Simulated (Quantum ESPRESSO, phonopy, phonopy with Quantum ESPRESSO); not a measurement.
# AlAs (F-43m): a volume series of phonon spectra, part 9 of 9

Wanted: mode Grüneisen parameters of AlAs and a free-energy fit over volumes.

Measurements to reproduce:
- heat capacity C_P per formula unit 45.8 J/mol/K and bulk modulus 77 GPa near room temperature (given in “High-Throughput Prediction of Finite-Temperature Properties using the Quasi-Harmonic Approximation”, 2016, arXiv:1603.06924)

Quantum ESPRESSO 7.5; DFT PBE+D3(BJ), scalar-relativistic, plane waves, GBRV ultrasoft pseudopotentials.

So far. Step 30 (Ground state at this cell, V/V0 1.05): The run ends at a pressure of -3.21 GPa. Step 33 (Born charges and dielectric tensor): The Born charges sum to zero within 0.079 e; the rest is removed before use. Acoustic frequencies in this log differ from zero by the error of the sum rule, which ph.x does not impose.

### Step 35. Lattice dynamics at this volume, V/V0 1.05

This step: DFT PBE+D3(BJ), scalar-relativistic, plane waves, GBRV ultrasoft pseudopotentials (phonopy with Quantum ESPRESSO 4.10.0 / 7.5).

Wall time 43 min (4 threads of Arm Neoverse N1, shared host); 2.8 h of CPU time.

No mode is imaginary beyond numerical noise along the path. The highest zone-centre mode (no LO–TO term) moved by -5.5 % for a volume change of +5.0 %.

The time given is that of the 2 pw.x runs on displaced cells behind this step.

### Step 36. Mode Grüneisen parameters

This step: DFT PBE+D3(BJ), scalar-relativistic, plane waves, GBRV ultrasoft pseudopotentials (phonopy 4.10.0).

This step gave:

```yaml
share_of_modes_with_a_negative_grueneisen_parameter: 0.333
```

Mean Grüneisen, by row:

```csv
T (K),heat-capacity-weighted mean,root mean square
50,-0.62,0.963
100,-0.072,1.038
200,0.365,1.127
300,0.469,1.148
500,0.524,1.16
800,0.543,1.163
```

The mean mode Grueneisen parameter by wavenumber:

```csv
wavenumber (cm⁻¹),mean mode Grueneisen parameter
7,-
20,-0.878
46,-0.698
59,-0.792
86,-0.973
99,-0.926
112,-0.449
138,0.282
152,0.96
165,0.957
191,0.998
204,1.01
231,-
244,-
257,-
283,-
297,-
310,-
336,1.5
349,1.34
376,1.07
389,1.02
```

Volume series, by row:

```csv
V/V0,V (Å³/atom),pressure (GPa),E - E0 (meV/atom),gap (eV),zero-point energy (meV/atom),lowest on the path (cm⁻¹),highest at Gamma without the LO-TO term (cm⁻¹)
0.97,22.1,2.377,5.012,1.383,45.41,0,372.9
0.985,22.45,1.142,1.239,1.411,44.73,0,366.4
1,22.79,0.001,0,1.438,44.06,0,360.1
1.015,23.13,-1.053,1.105,1.464,43.41,0,354
1.03,23.47,-2.027,4.373,1.488,42.76,0,348
1.05,23.93,-3.209,11.81,1.519,41.91,0,340.4
```

Table of optical frequency at Gamma without the LO-TO term, mode 4 by V/V0:

```csv
V/V0,"optical frequency at Gamma without the LO-TO term, mode 4 (cm⁻¹)"
0.9700,373
0.9850,366
1.0000,360
1.0150,354
1.0300,348
1.0500,340
```

Grüneisen at points, by row:

```csv
point,branch,frequency (cm⁻¹),mode Grüneisen parameter
Γ,4,360.1,1.15
Γ,6,394,1.05
X,1,93.2,-1.66
X,3,218.5,1.09
X,4,324.2,1.73
X,6,383.5,0.96
U,1,94.2,-1.37
U,2,129,-0.58
U,3,202.8,1.16
U,4,328,1.56
U,5,332.1,1.6
U,6,366.1,1.14
K,1,94.2,-1.37
K,2,129,-0.58
K,3,202.8,1.16
K,4,328,1.56
K,5,332.1,1.6
K,6,366.1,1.14
L,1,72.3,-1.48
L,3,212.3,0.81
L,4,345.6,1.39
L,6,363.1,1.17
W,1,115,-0.78
W,2,121.1,-0.61
W,3,198.5,1.2
W,4,326.1,1.71
W,5,346.3,1.08
W,6,350.4,1.51
```

### Step 37. Free-energy fit

Numbers from this step:

```yaml
volume_expansion_coefficient_at_300_k: 11.11 1e-6/K
isothermal_bulk_modulus_at_300_k: 70.29 GPa
c_p_at_300_k: 22.04 J/mol-atom/K
grueneisen_parameter_at_300_k: 0.49
```

Energy (each curve on its own zero) against volume; values in meV/atom:

```csv
volume (Å³/atom),static,F at 0 K,F at 300 K,F at 900 K
22.105,5.01,6.72,7.1,10.0
22.447,1.24,2.26,2.57,4.49
22.788,0,0.35,0.52,1.32
23.130,1.11,0.8,0.78,0.37
23.472,4.37,3.41,3.17,1.45
23.928,11.8,10,9.4,5.86
```

Phonopy-qha, vinet fit of F(V) at each temperature; no electronic free energy. Qha vinet, by row:

```csv
T (K),fitted volume (Å³/atom),alpha_V (1e-6/K),B_T (GPa),C_P (J/mol-atom/K),Grueneisen
100,22.89,-0.42,71.79,11.65,-0.03585
150,22.89,4.15,71.48,16.27,0.2514
200,22.9,7.51,71.1,19.18,0.3845
250,22.91,9.68,70.7,20.94,0.4518
300,22.92,11.11,70.29,22.04,0.4902
350,22.93,12.11,69.87,22.77,0.5143
400,22.95,12.83,69.45,23.27,0.5308
450,22.96,13.39,69.03,23.64,0.5428
500,22.98,13.84,68.61,23.9,0.5519
550,22.99,14.21,68.19,24.11,0.5593
600,23.01,14.54,67.77,24.27,0.5654
650,23.03,14.82,67.35,24.4,0.5706
700,23.04,15.08,66.94,24.5,0.5752
750,23.06,15.32,66.53,24.59,0.5794
800,23.08,15.54,66.11,24.67,0.5832
850,23.1,15.76,65.71,24.74,0.5868
```

Table of volume expansion coefficient, phonopy-qha, Vinet by temperature:

```csv
temperature (K),"volume expansion coefficient, phonopy-qha, Vinet (1e-6/K)"
75,-2.34
100,-0.42
125,1.94
150,4.15
175,6.01
200,7.51
225,8.72
250,9.68
275,10.5
300,11.1
325,11.7
350,12.1
375,12.5
400,12.8
425,13.1
450,13.4
475,13.6
500,13.8
525,14.0
550,14.2
575,14.4
600,14.5
625,14.7
650,14.8
675,14.9
700,15.1
725,15.2
750,15.3
775,15.4
800,15.5
825,15.7
850,15.8
875,15.9
```

The fit gives a volume expansion of 11.1 × 10⁻⁶/K at 300 K.

### Step 38. What came out

* volume expansion coefficient at 300 K: 11.11 1e-6/K
* isothermal bulk modulus at 300 K: 70.29 GPa
* C_P at 300 K: 22.04 J/mol-atom/K
* Grüneisen parameter at 300 K: 0.49
* mean mode Grüneisen parameter at 300 K: 0.469

What this shows: Near room temperature AlAs expands by 11.1 × 10⁻⁶/K in volume by PBE+D3(BJ), with C_P = 22.0 J/(mol K) per mole of atoms and B_T = 70.3 GPa. At low temperature the volume shrinks on warming, because modes with negative Grüneisen parameters outweigh the rest; the coefficient turns positive near 100 K. C_P at room temperature is 88 % of the classical 3R an atom, so the stiffest modes are still partly frozen out. A measured bulk modulus near room temperature is 77 GPa (arXiv:1603.06924); the calculated 70.3 GPa differs by -9 %. The table does not say whether its value is isothermal or adiabatic. A measured heat capacity per formula unit near room temperature is 45.8 J/mol/K (arXiv:1603.06924); the calculated 44.1 J/mol/K differs by -4 %. The heat-capacity-weighted Grüneisen parameter goes from -0.62 at 50 K to 0.543 at 800 K; 33 % of the modes stiffen on expansion. Weighting γ by the density of states and each mode's heat capacity at 300 K, the lowest third of the frequency range (cuts at 130 and 270 cm⁻¹) pulls the cell inward, while the rest pushes it outward. Among the labelled points γ is largest for branch 4 at X (324 cm⁻¹, 1.7) and most negative for branch 1 at X (93.2 cm⁻¹, -1.7). The supercell is 10.0 Å across at its narrowest and was not tested against a larger one: only its own wavevectors are exact, and acoustic branches between them, with the entropy at low temperature, can be off.

[Logs are printed without paths, hosts, clocks, repeated set-up lines and the standing remarks that a program may print on its own settings, such as how far it seeks lower states.]

[Hosts, paths, dates, database ids (printed as entryN), source tags and the programs' standing remarks are cut or masked in the printed files.]

[A step with changed settings may run another functional than the one named; its input shows which.]

[Of the runs on displaced cells, only some may be shown.]
